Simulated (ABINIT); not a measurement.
**Beyond one shot: CsBr (Pm-3m)**

How far does self-consistency move the gap of CsBr (Pm-3m)?

Calculated with ABINIT 10.8.3; PBE and many-body steps on it, plane waves.

This is a report of a sequence of runs, with most program output left out.

The database entry behind the starting cell differs from later determinations by our own check (0.1 to 0.3 % short, probably kX units), so it need not match the best structure at ambient conditions.

**1. Set-up**

It takes space group Pm-3m (No. 221, cubic). The conventional cell has a = 4.286 Å, b = 4.286 Å, c = 4.286 Å, α = 90.00°, β = 90.00°, γ = 90.00°. Nearest to Cs lie 8 Br at 3.71 Å. Nearest to Br lie 8 Cs at 3.71 Å. Farther neighbours and most contacts between anions are not listed.

The cell and positions come from the Crystallography Open Database and are kept as given unless a step says otherwise. Spin-orbit coupling is left out unless a step names it.

**2. Empty states on the mesh, 2×2×2 mesh, 68 bands**

This step: ABINIT 10.8.3; DFT, PBE, plane waves, norm-conserving pseudopotentials.

The sums over transitions need many empty states on a uniform mesh; this step solves for them.

Input file run.abi:

```
acell 3*1.0 Angstrom
rprim 
  4.286000000000 0.000000000000 0.000000000000
  0.000000000000 4.286000000000 0.000000000000
  0.000000000000 0.000000000000 4.286000000000
ntypat 2
znucl 55 35
natom 2
typat 1 2
xred 
  0.000000000000 0.000000000000 0.000000000000
  0.500000000000 0.500000000000 0.500000000000
pp_dirpath "pseudos"
pseudos "Cs.upf, Br.upf"
ecut 19
ngkpt 2 2 2
nshiftk 1
shiftk 0 0 0
kptopt 1
chksymbreak 0
irdden 1
istwfk *1
nband 68
prtvol 0
optdriver 6
gwr_task "HDIAGO"
paral_kgb 0
occopt 1
indata_prefix "in"
outdata_prefix "out"
tmpdata_prefix "tmp"
```

Run with:

```sh
OMP_NUM_THREADS=1 mpirun -n 4 abinit run.abi > log
```

Elapsed: 16 s, on 4 MPI ranks of Arm Neoverse N1, shared host; peak memory 1.2 GiB.

This step gave:

- gap: 4.527 eV
- k of the valence top: 0, 0, 0
- k of the conduction bottom: 0, 0, 0
- least direct gap: 4.527 eV
- k points computed: 4
- lowest point of the top converged band, above the valence top: 37.75 eV

On this mesh the gap is 4.527 eV.

The density comes from a self-consistent run that is not shown.

**3. Screening, 2×2×2 mesh, 60 bands, screening to 106.1 eV**

The RPA dielectric matrix is built and inverted for each q.

This step: RPA screening on PBE, plane waves, norm-conserving pseudopotentials.

Edit run.abi of step 2 so:

```diff
@@ -20,10 +20,11 @@
 chksymbreak 0
-irdden 1
 istwfk *1
-nband 68
-prtvol 0
-optdriver 6
-gwr_task "HDIAGO"
-paral_kgb 0
 occopt 1
+irdwfk 1
+optdriver 3
+nband 60
+ecuteps 3.9
+inclvkb 2
+awtr 1
+symchi 1
 indata_prefix "in"
```

Elapsed: 5.2 s, on 4 MPI ranks; peak memory 0.19 GiB.

This step gave:

```yaml
eps_infinity_with_local_fields_on_this_mesh_along_the_program_s_q_direction: 3.469
the_same_without_local_fields: 4.070
plasma_frequency: 16.74 eV
plane_waves_in_the_screening_matrix: 179
```

Local fields lower ε∞ by 15 %. On a Γ-centred mesh this coarse the value itself is usually too large, while a short band sum pulls it down.

**4. G0W0**

The self-energy is evaluated for the states that the input lists, and the levels follow from it, in one-shot runs by the linearised quasiparticle equation.

This step: G0W0 on PBE, plane waves, norm-conserving pseudopotentials.

Edit run.abi of step 3 so:

```diff
@@ -23,8 +23,15 @@
 irdwfk 1
-optdriver 3
+optdriver 4
 nband 60
+gwcalctyp 0
+ecutsigx 19
+symsigma 1
+nkptgw 1
+kptgw 
+  0.0000000000 0.0000000000 0.0000000000
+bdgw 
+  6 11
 ecuteps 3.9
-inclvkb 2
-awtr 1
-symchi 1
+irdscr 1
+ppmodel 1
 indata_prefix "in"
```

Elapsed: 4.6 s, on 4 MPI ranks; peak memory 0.19 GiB; 18 s of CPU time.

Numbers from this step:

| Property | Result |
| --- | --- |
| G0W0 gap on the points computed | 6.233 eV |
| starting gap on the mesh | 4.527 eV |
| k of the valence top | 0, 0, 0 |
| k of the conduction bottom | 0, 0, 0 |
| Z at the valence top | 0.817 |
| Z at the conduction bottom | 0.85 |
| least direct G0W0 gap on the computed points | 6.233 eV |

The gap on the mesh goes from 4.53 eV to 6.23 eV, a correction of +1.71 eV.

**5. evGW0, cycle 1**

This step: evGW0 on PBE, plane waves, norm-conserving pseudopotentials.

Edit run.abi of step 4 so:

```diff
@@ -25,10 +25,16 @@
 nband 60
-gwcalctyp 0
+gwcalctyp 10
 ecutsigx 19
 symsigma 1
-nkptgw 1
+nkptgw 4
 kptgw 
   0.0000000000 0.0000000000 0.0000000000
+  0.5000000000 0.0000000000 0.0000000000
+  0.5000000000 0.5000000000 0.0000000000
+  0.5000000000 0.5000000000 0.5000000000
 bdgw 
-  6 11
+  1 14
+  1 14
+  1 14
+  1 14
 ecuteps 3.9
```

It took 16 s on 4 MPI ranks; peak memory 0.42 GiB; 65 s of CPU time.

This step gave:

```yaml
quasiparticle_gap_on_the_mesh: 6.578 eV
gap_of_the_density_functional_on_the_mesh: 4.527 eV
k_of_the_valence_top: 0, 0, 0
k_of_the_conduction_bottom: 0, 0, 0
z_at_the_valence_top: 0.817
z_at_the_conduction_bottom: 0.85
least_direct_quasiparticle_gap_on_the_computed_points: 6.578 eV
```

Against G0W0 in ABINIT (2×2×2 mesh, 60 bands, screening to 106.1 eV, Godby-Needs plasmon pole), the gap moves by +0.345 eV. This first cycle still uses the starting levels; it takes the full correction, at all points of the mesh, and its linearised value is 6.233 eV.

**6. evGW0, cycle 2**

The corrected levels of the last cycle go back in.

Edit run.abi of step 5 so:

```diff
@@ -42,2 +42,3 @@
 ppmodel 1
+irdqps 1
 indata_prefix "in"
```

It took 16 s on 4 MPI ranks; peak memory 0.42 GiB.

Numbers from this step:

```yaml
quasiparticle_gap_on_the_mesh: 6.495 eV
gap_of_the_density_functional_on_the_mesh: 4.527 eV
k_of_the_valence_top: 0, 0, 0
k_of_the_conduction_bottom: 0, 0, 0
least_direct_quasiparticle_gap_on_the_computed_points: 6.495 eV
```

Against the cycle before, the gap moves by −0.083 eV.

**7. evGW0, cycle 3**

run.abi is that of step 6.

The job ended after 16 s (4 MPI ranks; peak memory 0.42 GiB; 65 s of CPU time).

This step gave:

```yaml
quasiparticle_gap_on_the_mesh: 6.499 eV
gap_of_the_density_functional_on_the_mesh: 4.527 eV
k_of_the_valence_top: 0, 0, 0
k_of_the_conduction_bottom: 0, 0, 0
least_direct_quasiparticle_gap_on_the_computed_points: 6.499 eV
```

Against the cycle before, the gap moves by +0.004 eV.

**8. Screening, 2×2×2 mesh, 60 bands, screening to 106.1 eV**

This step: RPA screening on PBE, plane waves, norm-conserving pseudopotentials.

Edit run.abi of step 7 so:

```diff
@@ -23,22 +23,13 @@
 irdwfk 1
-optdriver 4
+optdriver 3
 nband 60
+ecuteps 3.9
+inclvkb 2
+awtr 1
+symchi 1
 gwcalctyp 10
-ecutsigx 19
-symsigma 1
-nkptgw 4
-kptgw 
-  0.0000000000 0.0000000000 0.0000000000
-  0.5000000000 0.0000000000 0.0000000000
-  0.5000000000 0.5000000000 0.0000000000
-  0.5000000000 0.5000000000 0.5000000000
-bdgw 
-  1 14
-  1 14
-  1 14
-  1 14
-ecuteps 3.9
-irdscr 1
-ppmodel 1
-irdqps 1
+mbpt_sciss 2.268 eV
+nqptdm 1
+qptdm 
+  0 0 0
 indata_prefix "in"
```

Elapsed: 4.4 s, on 4 MPI ranks; peak memory 0.19 GiB.

This step gave:

```
ε∞ with local fields, on this mesh, along the program's q direction : 2.932
the same without local fields                                       : 3.362
plasma frequency                                                    : 16.74 eV
plane waves in the screening matrix                                 : 179
```

This screening uses the functional's bands under a rigid shift, the mean opening of the cycle before.

**9. Screening, 2×2×2 mesh, 60 bands, screening to 106.1 eV**

This step: RPA screening on PBE from quasiparticle energies, plane waves, norm-conserving pseudopotentials.

Edit run.abi of step 8 so:

```diff
@@ -29,7 +29,9 @@
 symchi 1
+irdqps 1
 gwcalctyp 10
-mbpt_sciss 2.268 eV
-nqptdm 1
+nqptdm 3
 qptdm 
-  0 0 0
+  0.5000000000 0.0000000000 0.0000000000
+  0.5000000000 0.5000000000 0.0000000000
+  0.5000000000 0.5000000000 0.5000000000
 indata_prefix "in"
```

Input file mrgscr.stdin:

```
2
merged
q0_SCR
out_SCR
1
```

Run with:

```sh
OMP_NUM_THREADS=1 mpirun -n 4 abinit run.abi > log; mrgscr < mrgscr.stdin
```

Run time: 4.3 s. Hardware: 4 MPI ranks; peak memory 0.19 GiB.

This step gave:

```yaml
plasma_frequency: 16.74 eV
plane_waves_in_the_screening_matrix: 179
```

This screening reads the quasiparticle levels of the cycle before.

**10. evGW, cycle 1**

This step: evGW on PBE, plane waves, norm-conserving pseudopotentials.

Edit run.abi of step 9 so:

```diff
@@ -23,12 +23,10 @@
 irdwfk 1
-optdriver 3
+optdriver 4
 nband 60
-ecuteps 3.9
-inclvkb 2
-awtr 1
-symchi 1
-irdqps 1
 gwcalctyp 10
-nqptdm 3
-qptdm 
+ecutsigx 19
+symsigma 1
+nkptgw 4
+kptgw 
+  0.0000000000 0.0000000000 0.0000000000
   0.5000000000 0.0000000000 0.0000000000
@@ -36,2 +34,11 @@
   0.5000000000 0.5000000000 0.5000000000
+bdgw 
+  1 14
+  1 14
+  1 14
+  1 14
+ecuteps 3.9
+irdscr 1
+ppmodel 1
+irdqps 1
 indata_prefix "in"
```

Run with:

```sh
OMP_NUM_THREADS=1 mpirun -n 4 abinit run.abi > log
```

Wall time 16 s (4 MPI ranks); peak memory 0.42 GiB; 65 s of CPU time.

This step gave:

- quasiparticle gap on the mesh: 6.938 eV
- gap of the density functional on the mesh: 4.527 eV
- k of the valence top: 0, 0, 0
- k of the conduction bottom: 0, 0, 0
- least direct quasiparticle gap on the computed points: 6.938 eV

Against G0W0 in ABINIT (2×2×2 mesh, 60 bands, screening to 106.1 eV, Godby-Needs plasmon pole), the gap moves by +0.705 eV.

**11. Screening, 2×2×2 mesh, 60 bands, screening to 106.1 eV**

This step: RPA screening on PBE, plane waves, norm-conserving pseudopotentials.

Edit run.abi of step 10 so:

```diff
@@ -23,22 +23,13 @@
 irdwfk 1
-optdriver 4
+optdriver 3
 nband 60
+ecuteps 3.9
+inclvkb 2
+awtr 1
+symchi 1
 gwcalctyp 10
-ecutsigx 19
-symsigma 1
-nkptgw 4
-kptgw 
-  0.0000000000 0.0000000000 0.0000000000
-  0.5000000000 0.0000000000 0.0000000000
-  0.5000000000 0.5000000000 0.0000000000
-  0.5000000000 0.5000000000 0.5000000000
-bdgw 
-  1 14
-  1 14
-  1 14
-  1 14
-ecuteps 3.9
-irdscr 1
-ppmodel 1
-irdqps 1
+mbpt_sciss 2.706 eV
+nqptdm 1
+qptdm 
+  0 0 0
 indata_prefix "in"
```

Wall time 4.4 s (4 MPI ranks); peak memory 0.19 GiB.

This step gave:

```
ε∞ with local fields, on this mesh, along the program's q direction : 2.857
the same without local fields                                       : 3.265
plasma frequency                                                    : 16.74 eV
plane waves in the screening matrix                                 : 179
```

This screening uses the functional's bands under a rigid shift, the mean opening of the cycle before.

**12. Screening, 2×2×2 mesh, 60 bands, screening to 106.1 eV**

This step: RPA screening on PBE from quasiparticle energies, plane waves, norm-conserving pseudopotentials.

Edit run.abi of step 11 so:

```diff
@@ -29,7 +29,9 @@
 symchi 1
+irdqps 1
 gwcalctyp 10
-mbpt_sciss 2.706 eV
-nqptdm 1
+nqptdm 3
 qptdm 
-  0 0 0
+  0.5000000000 0.0000000000 0.0000000000
+  0.5000000000 0.5000000000 0.0000000000
+  0.5000000000 0.5000000000 0.5000000000
 indata_prefix "in"
```

mrgscr.stdin is that of step 9.

Run with:

```sh
OMP_NUM_THREADS=1 mpirun -n 4 abinit run.abi > log; mrgscr < mrgscr.stdin
```

It took 4.3 s on 4 MPI ranks; peak memory 0.19 GiB.

Numbers from this step:

- plasma frequency: 16.74 eV
- plane waves in the screening matrix: 179

This screening reads the quasiparticle levels of the cycle before.

**13. evGW, cycle 2**

This step: evGW on PBE, plane waves, norm-conserving pseudopotentials.

Edit run.abi of step 12 so:

```diff
@@ -23,12 +23,10 @@
 irdwfk 1
-optdriver 3
+optdriver 4
 nband 60
-ecuteps 3.9
-inclvkb 2
-awtr 1
-symchi 1
-irdqps 1
 gwcalctyp 10
-nqptdm 3
-qptdm 
+ecutsigx 19
+symsigma 1
+nkptgw 4
+kptgw 
+  0.0000000000 0.0000000000 0.0000000000
   0.5000000000 0.0000000000 0.0000000000
@@ -36,2 +34,11 @@
   0.5000000000 0.5000000000 0.5000000000
+bdgw 
+  1 14
+  1 14
+  1 14
+  1 14
+ecuteps 3.9
+irdscr 1
+ppmodel 1
+irdqps 1
 indata_prefix "in"
```

Run with:

```sh
OMP_NUM_THREADS=1 mpirun -n 4 abinit run.abi > log
```

Wall time 16 s (4 MPI ranks); peak memory 0.42 GiB.

This step gave:

```yaml
quasiparticle_gap_on_the_mesh: 6.997 eV
gap_of_the_density_functional_on_the_mesh: 4.527 eV
k_of_the_valence_top: 0, 0, 0
k_of_the_conduction_bottom: 0, 0, 0
least_direct_quasiparticle_gap_on_the_computed_points: 6.997 eV
```

Against the cycle before, the gap moves by +0.059 eV.

**14. Screening, 2×2×2 mesh, 60 bands, screening to 106.1 eV**

This step: RPA screening on PBE, plane waves, norm-conserving pseudopotentials.

Edit run.abi of step 13 so:

```diff
@@ -23,22 +23,13 @@
 irdwfk 1
-optdriver 4
+optdriver 3
 nband 60
+ecuteps 3.9
+inclvkb 2
+awtr 1
+symchi 1
 gwcalctyp 10
-ecutsigx 19
-symsigma 1
-nkptgw 4
-kptgw 
-  0.0000000000 0.0000000000 0.0000000000
-  0.5000000000 0.0000000000 0.0000000000
-  0.5000000000 0.5000000000 0.0000000000
-  0.5000000000 0.5000000000 0.5000000000
-bdgw 
-  1 14
-  1 14
-  1 14
-  1 14
-ecuteps 3.9
-irdscr 1
-ppmodel 1
-irdqps 1
+mbpt_sciss 2.770 eV
+nqptdm 1
+qptdm 
+  0 0 0
 indata_prefix "in"
```

It took 4.4 s on 4 MPI ranks; peak memory 0.19 GiB; 17 s of CPU time.

Numbers from this step:

- ε∞ with local fields, on this mesh, along the program's q direction: 2.847
- the same without local fields: 3.252
- plasma frequency: 16.74 eV
- plane waves in the screening matrix: 179

This screening uses the functional's bands under a rigid shift, the mean opening of the cycle before.

**15. Screening, 2×2×2 mesh, 60 bands, screening to 106.1 eV**

This step: RPA screening on PBE from quasiparticle energies, plane waves, norm-conserving pseudopotentials.

Edit run.abi of step 14 so:

```diff
@@ -29,7 +29,9 @@
 symchi 1
+irdqps 1
 gwcalctyp 10
-mbpt_sciss 2.770 eV
-nqptdm 1
+nqptdm 3
 qptdm 
-  0 0 0
+  0.5000000000 0.0000000000 0.0000000000
+  0.5000000000 0.5000000000 0.0000000000
+  0.5000000000 0.5000000000 0.5000000000
 indata_prefix "in"
```

mrgscr.stdin is that of step 12.

Run with:

```sh
OMP_NUM_THREADS=1 mpirun -n 4 abinit run.abi > log; mrgscr < mrgscr.stdin
```

It took 4.3 s on 4 MPI ranks; peak memory 0.19 GiB.

This step gave:

```yaml
plasma_frequency: 16.74 eV
plane_waves_in_the_screening_matrix: 179
```

This screening reads the quasiparticle levels of the cycle before.

**16. evGW, cycle 3**

This step: evGW on PBE, plane waves, norm-conserving pseudopotentials.

Edit run.abi of step 15 so:

```diff
@@ -23,12 +23,10 @@
 irdwfk 1
-optdriver 3
+optdriver 4
 nband 60
-ecuteps 3.9
-inclvkb 2
-awtr 1
-symchi 1
-irdqps 1
 gwcalctyp 10
-nqptdm 3
-qptdm 
+ecutsigx 19
+symsigma 1
+nkptgw 4
+kptgw 
+  0.0000000000 0.0000000000 0.0000000000
   0.5000000000 0.0000000000 0.0000000000
@@ -36,2 +34,11 @@
   0.5000000000 0.5000000000 0.5000000000
+bdgw 
+  1 14
+  1 14
+  1 14
+  1 14
+ecuteps 3.9
+irdscr 1
+ppmodel 1
+irdqps 1
 indata_prefix "in"
```

Run with:

```sh
OMP_NUM_THREADS=1 mpirun -n 4 abinit run.abi > log
```

Elapsed: 16 s, on 4 MPI ranks; peak memory 0.42 GiB; 65 s of CPU time.

This step gave:

* quasiparticle gap on the mesh: 7.004 eV
* gap of the density functional on the mesh: 4.527 eV
* k of the valence top: 0, 0, 0
* k of the conduction bottom: 0, 0, 0
* least direct quasiparticle gap on the computed points: 7.004 eV

Against the cycle before, the gap moves by +0.007 eV.

**17. Side by side**

Times are wall times on 4 MPI ranks of Arm Neoverse N1, shared host, good to a factor of about two. A run's time includes the screening step that it read.

| run | mesh | bands | screening cutoff (eV) | DFT gap (eV) | gap on the mesh (eV) | direct (eV) | ε∞ used | time |
| --- | --- | --- | --- | --- | --- | --- | --- | --- |
| G0W0 | 2×2×2 | 60 | 106.1 | 4.527 | 6.233 | 6.233 | 3.47 | 9.8 s |
| evGW0, cycle 1 | 2×2×2 | 60 | 106.1 | 4.527 | 6.578 | 6.578 | 3.47 | 22 s |
| evGW0, cycle 2 | 2×2×2 | 60 | 106.1 | 4.527 | 6.495 | 6.495 | 3.47 | 22 s |
| evGW0, cycle 3 | 2×2×2 | 60 | 106.1 | 4.527 | 6.499 | 6.499 | 3.47 | 22 s |
| evGW, cycle 1 | 2×2×2 | 60 | 106.1 | 4.527 | 6.938 | 6.938 | 2.93 | 25 s |
| evGW, cycle 2 | 2×2×2 | 60 | 106.1 | 4.527 | 6.997 | 6.997 | 2.86 | 25 s |
| evGW, cycle 3 | 2×2×2 | 60 | 106.1 | 4.527 | 7.004 | 7.004 | 2.85 | 25 s |

**18. Summary of results**

```json
{"G0W0": "6.233 eV", "evGW0, cycle 1": "6.578 eV", "evGW0, cycle 2": "6.495 eV", "evGW0, cycle 3": "6.499 eV", "evGW, cycle 1": "6.938 eV", "evGW, cycle 2": "6.997 eV", "evGW, cycle 3": "7.004 eV", "known limits": "not at the basis limit; no spin-orbit coupling; coarse k mesh"}
```

In words: Only the bands that the input lists are updated; the others, empty or deep, keep the functional's energies or take a rigid shift. The evGW loop starts from the last levels of evGW0, so its cycles and time come on top of those. evGW0 ends at 6.50 eV, +0.27 eV from G0W0, after 3 cycles that took 49 s beside the first screening; the last moved the gap by 0.004 eV. evGW ends at 7.00 eV, +0.77 eV from G0W0, after 3 cycles that took 75 s beside the first screening; the last moved the gap by 0.007 eV. The first cycle of evGW0 takes the full correction, without the factor Z, so it overshoots the one-shot value. Bands and cutoff are finite, so the gap is not at the basis limit. The miss can reach some tenths of an eV and take either sign; the mesh is an error of its own. The 2×2×2 mesh is coarse for this cell, which bears on the long-range parts of exchange and screening. In the updated screening the q = 0 part is built from Kohn-Sham bands under a rigid shift, the other q from the quasiparticle levels. The many-body steps are scalar-relativistic: spin-orbit coupling is not in them.

[Paths, hosts, dates, memory and timing lines, banners, echoed tables and standing remarks are left out of the program output.]

[Logs are printed without paths, hosts, clocks, repeated set-up lines and the standing remarks that a program may print on its own settings, such as how far it seeks lower states.]

[Runs of the session that timed out or met a known fault of the program may be left out.]

[Hosts, paths, dates, database ids (printed as entryN), source tags and the programs' standing remarks are cut or masked in the printed files.]

[G0W0 gaps are taken among the corrected bands and points alone; a level outside them can change the order at an edge.]

[Where the unnamed code stands beside ABINIT at settings called matched, ABINIT's density can come from a denser mesh and the files from another edition; pairs whose starting gaps differed by over 0.03 eV were left out, so agreement reads better than it is.]
